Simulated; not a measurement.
# BaSrP (model structure): convergence and level of theory in optics

Settings are changed, step by step, from a base run on BaSrP (model structure). The cell was made here by substitution or stacking, whether or not such a phase is known.

Calculated with an electronic-structure code; DFT, PBE, plane-wave PAW, default files, scalar-relativistic, independent-particle optical response without local fields.

Most raw output is cut from this account.

## (1) The structure

The cell holds 3 atoms: 1 Ba, 1 Sr and 1 P. Its edges and angles: a = 4.205 Å, b = 4.205 Å, c = 29.948 Å, α = 90.0°, β = 90.0°, γ = 60.0°. All N replaced by P in a single layer of BaSrN. Vacuum lies along c. The height across the vacuum is the one that the program set for its solve, not the one typed.

## (2) Relaxation

Spectra hang on bond lengths, so the cell is first brought to its minimum.

This step: DFT, PBE, plane-wave PAW, default files, scalar-relativistic, relaxation.

Input file input.yaml:

```yaml
crystal:
  lattice:
    - [4.20493414, 0.0, 0.0]
    - [2.10246707, 3.64157979, 0.0]
    - [0.0, 0.0, 18.87980289]
  atoms:
    - { symbol: Ba, position: [0.66666667, 0.66666667, 0.41859594] }
    - { symbol: Sr, position: [0.33333333, 0.33333333, 0.58140406] }
    - { symbol: P, position: [0.0, 0.0, 0.50451926] }
  periodic: [true, true, false]
kpoints:
  mp_grid: { grid: [7, 7, 1] }
scf:
  occupations: { method: fermi_dirac, width: 0.05 }
hamiltonian:
  xc: pbe
  pseudopotentials: { kind: paw }
output:
  forces: true
  stress: true
relax:
  f_tol: 0.02
  max_steps: 50
  cell: {}
```

On the command line:

```
$ dft run input.yaml --threads 4 --pin off --max-ram 8192MiB --backend cpu --events-out ev --progress --plain --runs-dir out
```

It took 11 s on 4 threads of Intel Xeon Platinum 8488C (Sapphire Rapids), shared host; peak memory 0.85 GiB.

With the open boundary the program solves in a cell lengthened to 29.9 Å along the normal; volumes below are of that cell.

Step by step:

```
step  energy less that of the first step (eV)  largest force component (eV/Å)  volume (Å³)
   1                                   0.0000                          1.6012       458.58
   2                                  -0.3655                          0.0701       468.83
   3                                  -0.4812                          0.0211       497.21
   4                                  -0.5294                          0.0188       529.88
   5                                  -0.5299                          0.0128       533.53
  6*                                  -0.5317                          0.0130       533.53
```

Relaxation steps marked * repeat the geometry before them on a plane-wave basis chosen anew for their cell, so energy and pressure can jump there.

Forces are held to the 6 operations that the run works with; a distortion that breaks them can't arise in this run.

```
cell as run  before  after  change
      a (Å)   4.205  4.536  +7.9 %
      b (Å)   4.205  4.536  +7.9 %
```

The atoms that moved most (Å, along periodic axes as changes of fractional coordinates times the final cell, across vacuum about the mean position):

```
atom     dx     dy      dz  length
 Ba1  0.000  0.000  -0.109   0.109
 Sr2  0.000  0.000   0.091   0.091
  P3  0.000  0.000   0.019   0.019
```

The relaxed structure:

```xyz
3
Lattice="4.5356 0.0000 0.0000 2.2678 3.9279 0.0000 0.0000 0.0000 29.9476" Properties=species:S:1:pos:R:3
Ba    4.5356    2.6186    7.7936
Sr    2.2678    1.3093   11.0676
P     0.0000    0.0000    9.5439
```

The relaxation ends with a largest force component of 0.013 eV/Å.

## (3) Spectrum

With the density converged, the vertical transitions are summed over the zone.

This step: DFT, PBE, plane-wave PAW, default files, scalar-relativistic, independent-particle optical response without local fields.

Input file input.yaml:

```yaml
crystal:
  lattice:
    - [4.5355854118, 0.0, 0.0]
    - [2.2677927059, 3.9279321877, 0.0]
    - [0.0, 0.0, 29.947570429]
  atoms:
    - { symbol: Ba, position: [0.6666666667, 0.6666666667, 0.2602404852] }
    - { symbol: Sr, position: [0.3333333333, 0.3333333333, 0.3695658075] }
    - { symbol: P, position: [0.0, 0.0, 0.318685577] }
  periodic: [true, true, false]
kpoints:
  mp_grid: { grid: [9, 9, 1] }
scf:
  occupations: { method: fermi_dirac, width: 0.05 }
hamiltonian:
  xc: pbe
  pseudopotentials: { kind: paw }
output:
  optics:
    e_range: [0, 20]
    de: 0.05
    sigma: 0.1
    drude_damping: 0.1
    nscf_kmesh: { grid: [18, 18, 1] }
    bands: { spectra_wanted_up_to: 20 }
```

Run time: 3.7 min. Hardware: 4 threads; peak memory 3.4 GiB.

Numbers from this step:

```
strongest absorbance peak                           : 6.431 eV
peak absorbance                                     : 11.68 %
bands summed                                        : 193
spectra valid up to                                 : 27.91 eV
program's estimate of the k-sum error in Im epsilon : 0.12 %
electrons in the f-sum                              : 23.60
```

The absorbance of the free sheet, E ∥ x or y has structure finer than the step of the table below, so its rows give means over 0.5 eV, whole bins alone (the curve runs from 0.3 to 20 eV). Peaks (eV: height): 2.50: 8.84, 3.40: 9.18, 4.00: 8.56, 5.60: 8.79, 6.45: 11.6, 14.70: 8.83, 18.75: 9.97.

Table of absorbance of the free sheet, E ∥ x or y by photon energy; means over each step:

photon energy (eV), absorbance of the free sheet, E ∥ x or y (%) and a bar:
```
      1.0        0.6 
      1.5        0.6 
      2.0        3.6 ##########
      2.5        7.8 #########################
      3.0        6.8 #####################
      3.5        8.2 ##########################
      4.0        7.0 ######################
      4.5        6.4 ####################
      5.0        5.7 ##################
      5.5        7.0 ######################
      6.0        7.6 ########################
      6.5        9.2 ##############################
      7.0        4.8 ###############
      7.5        3.9 ###########
      8.0        3.5 ##########
      8.5        2.5 #######
      9.0        2.0 #####
      9.5        2.1 #####
     10.0        1.9 ####
     10.5        1.7 ####
     11.0        2.0 #####
     11.5        1.8 ####
     12.0        1.8 ####
     12.5        1.9 ####
     13.0        1.8 ####
     13.5        1.3 ##
     14.0        3.5 ##########
     14.5        6.9 ######################
     15.0        4.5 #############
     15.5        4.2 ############
     16.0        4.0 ############
     16.5        4.8 ###############
     17.0        6.1 ###################
     17.5        5.7 ##################
     18.0        7.1 #######################
     18.5        7.2 #######################
     19.0        8.3 ###########################
     19.5        4.2 ############
```

## (4) Functional LDA

Another local or semilocal functional on the same cell shows how much of the result is the choice of functional.

This step: DFT, LDA, plane-wave PAW, default files, scalar-relativistic, independent-particle optical response without local fields.

Edit input.yaml of step 3 so:

```diff
@@ -15,3 +15,3 @@
 hamiltonian:
-  xc: pbe
+  xc: lda
   pseudopotentials: { kind: paw }
```

It took 4 min on 4 threads; peak memory 3.4 GiB.

Read-outs, printed or worked out from the files:

- strongest absorbance peak: 6.336 eV
- peak absorbance: 11.57 %
- spectra valid up to: 27.89 eV
- program's estimate of the k-sum error in Im epsilon: 0.13 %
- electrons in the f-sum: 23.58

The absorbance of the free sheet has structure finer than the step of the table below, so its rows give means over 0.5 eV, whole bins alone (the curve runs from 0.3 to 20 eV). Peaks (eV: height): base run 2.50: 8.84, 3.40: 9.18, 4.00: 8.56, 5.60: 8.79, 6.45: 11.6, 14.70: 8.83, 18.75: 9.97; functional LDA 2.50: 8.65, 3.30: 9.21, 3.90: 8.73, 5.55: 8.75, 6.35: 11.5, 14.65: 8.76, 18.65: 10.2.

The runs together. Absorbance of the free sheet against photon energy; means over each step:

```
photon energy (eV)  base run (%)  functional LDA (%)
               1.0         0.636               0.645
               1.5         0.583               0.768
               2.0          3.58                4.49
               2.5          7.80                7.58
               3.0          6.77                7.26
               3.5          8.18                8.30
               4.0          6.97                6.95
               4.5          6.40                6.63
               5.0          5.68                5.35
               5.5          6.97                7.53
               6.0          7.61                7.83
               6.5          9.23                8.59
               7.0          4.82                4.54
               7.5          3.86                3.64
               8.0          3.54                3.27
               8.5          2.54                2.34
               9.0          2.00                1.97
               9.5          2.10                2.17
              10.0          1.87                1.66
              10.5          1.73                1.83
              11.0          1.97                1.80
              11.5          1.83                1.73
              12.0          1.84                1.76
              12.5          1.87                1.86
              13.0          1.83                1.81
              13.5          1.29                1.28
              14.0          3.53                4.19
              14.5          6.94                7.49
              15.0          4.47                3.60
              15.5          4.16                4.41
              16.0          3.97                3.78
              16.5          4.77                5.53
              17.0          6.13                5.61
              17.5          5.67                6.04
              18.0          7.10                6.69
              18.5          7.23                7.99
              19.0          8.30                7.74
              19.5          4.18                3.82
```

The strongest peak goes from 6.43 to 6.34 eV, at about the same cost.

## (5) Spin-orbit coupling

Spin-orbit coupling splits p, d and f bands, most on heavy atoms, and doubles the states to solve for.

This step: DFT, PBE, plane-wave PAW, default files, with spin-orbit coupling, independent-particle optical response without local fields.

Edit input.yaml of step 4 so:

```diff
@@ -15,4 +15,7 @@
 hamiltonian:
-  xc: lda
-  pseudopotentials: { kind: paw }
+  xc: pbe
+  pseudopotentials: { kind: paw_fr }
+magnetization:
+  noncollinear: true
+  spin_orbit: true
 output:
```

The job ended after 20 min (4 threads; peak memory 7.2 GiB; 79 min of CPU time).

This step gave:

| Property | Result |
| --- | --- |
| bands summed | 386 |
| spectra valid up to | 28.11 eV |
| electrons in the f-sum | 23.60 |

The sum runs over mesh points 0.09 Å⁻¹ apart with no interpolation, so peaks are partly noise of the mesh, and the Drude plasma energy, a sum over the Fermi surface, isn't converged.

The absorbance of the free sheet has structure finer than the step of the table below, so its rows give means over 0.5 eV, whole bins alone (the curve runs from 0.3 to 20 eV). Peaks (eV: height): base run 2.50: 8.84, 3.40: 9.18, 4.00: 8.56, 5.60: 8.79, 6.45: 11.6, 14.70: 8.83, 18.75: 9.97; spin-orbit coupling 2.55: 8.46, 3.40: 9.12, 4.00: 8.55, 5.65: 8.94, 6.45: 11.6, 16.15: 7.48, 18.10: 8.91.

The runs together. Table of absorbance of the free sheet by photon energy; means over each step:

```
photon energy (eV)  base run (%)  spin-orbit coupling (%)
               1.0         0.636                    0.635
               1.5         0.583                    0.570
               2.0          3.58                     3.59
               2.5          7.80                     7.75
               3.0          6.77                     6.79
               3.5          8.18                     8.15
               4.0          6.97                     6.99
               4.5          6.40                     6.35
               5.0          5.68                     5.74
               5.5          6.97                     6.96
               6.0          7.61                     7.59
               6.5          9.23                     9.22
               7.0          4.82                     4.87
               7.5          3.86                     3.87
               8.0          3.54                     3.55
               8.5          2.54                     2.55
               9.0          2.00                     2.02
               9.5          2.10                     2.11
              10.0          1.87                     1.90
              10.5          1.73                     1.72
              11.0          1.97                     1.97
              11.5          1.83                     1.83
              12.0          1.84                     1.85
              12.5          1.87                     1.89
              13.0          1.83                     1.86
              13.5          1.29                     3.61
              14.0          3.53                     5.62
              14.5          6.94                     2.64
              15.0          4.47                     3.17
              15.5          4.16                     3.91
              16.0          3.97                     6.06
              16.5          4.77                     4.86
              17.0          6.13                     5.73
              17.5          5.67                     5.54
              18.0          7.10                     6.58
              18.5          7.23                     6.73
              19.0          8.30                     5.19
              19.5          4.18                     5.77
```

## (6) One more variant

In this try the input is made faulty on purpose, to show what that does.

This step: DFT, PBE, plane-wave PAW, default files, scalar-relativistic, independent-particle optical response without local fields.

input.yaml, the sections that differ from step 5:

```yaml
crystal:
  lattice:
    - [4.5355854118, 0.0, 0.0]
    - [2.2677927059, 3.9279321877, 0.0]
    - [0.0, 0.0, 29.947570429]
  atoms:
    - { symbol: Ba, position: [0.6666666667, 0.6666666667, 0.2602404852], spin: 2.0 }
    - { symbol: Sr, position: [0.3333333333, 0.3333333333, 0.3695658075] }
    - { symbol: P, position: [0.0, 0.0, 0.318685577] }
  periodic: [true, true, false]
scf:
  occupations: { method: fermi_dirac, width: 0.05 }
  max_iter: 50
hamiltonian:
  xc: pbe
  pseudopotentials: { kind: paw }
# kpoints, output: as in step 5
# magnetization: removed
```

Run time: 0.02 s. Hardware: 4 threads; peak memory 0.052 GiB.

The run ended with an error.

The program's message: “Error: inconsistent input (magnetization.spin_polarized): false but per-atom `spin:`, `per_species`, `initial_magnetization`, `magnetic_field`, or `spin_locking` is set”

The change that led to it: crystal.atoms[0].spin = 2.0.

The base run's input doesn't have this fault.

## (7) Line width, 0.03 eV

Only the lines' width or shape changes, not the transitions.

Edit input.yaml of step 6 so:

```diff
@@ -6,3 +6,3 @@
   atoms:
-    - { symbol: Ba, position: [0.6666666667, 0.6666666667, 0.2602404852], spin: 2.0 }
+    - { symbol: Ba, position: [0.6666666667, 0.6666666667, 0.2602404852] }
     - { symbol: Sr, position: [0.3333333333, 0.3333333333, 0.3695658075] }
@@ -14,3 +14,2 @@
   occupations: { method: fermi_dirac, width: 0.05 }
-  max_iter: 50
 hamiltonian:
@@ -22,3 +21,3 @@
     de: 0.05
-    sigma: 0.1
+    sigma: 0.03
     drude_damping: 0.1
```

It took 4.6 min on 4 threads; peak memory 3.4 GiB; 17 min of CPU time.

This step gave:

```
strongest absorbance peak                           : 6.434 eV
peak absorbance                                     : 14.27 %
bands summed                                        : 193
spectra valid up to                                 : 28.12 eV
program's estimate of the k-sum error in Im epsilon : 0.18 %
```

[end of part 1 of 2]

[Logs are printed without paths, hosts, clocks, repeated set-up lines and the standing remarks that a program may print on its own settings, such as how far it seeks lower states.]

[Hosts, paths, dates, database ids (printed as entryN), source tags and the programs' standing remarks are cut or masked in the printed files.]
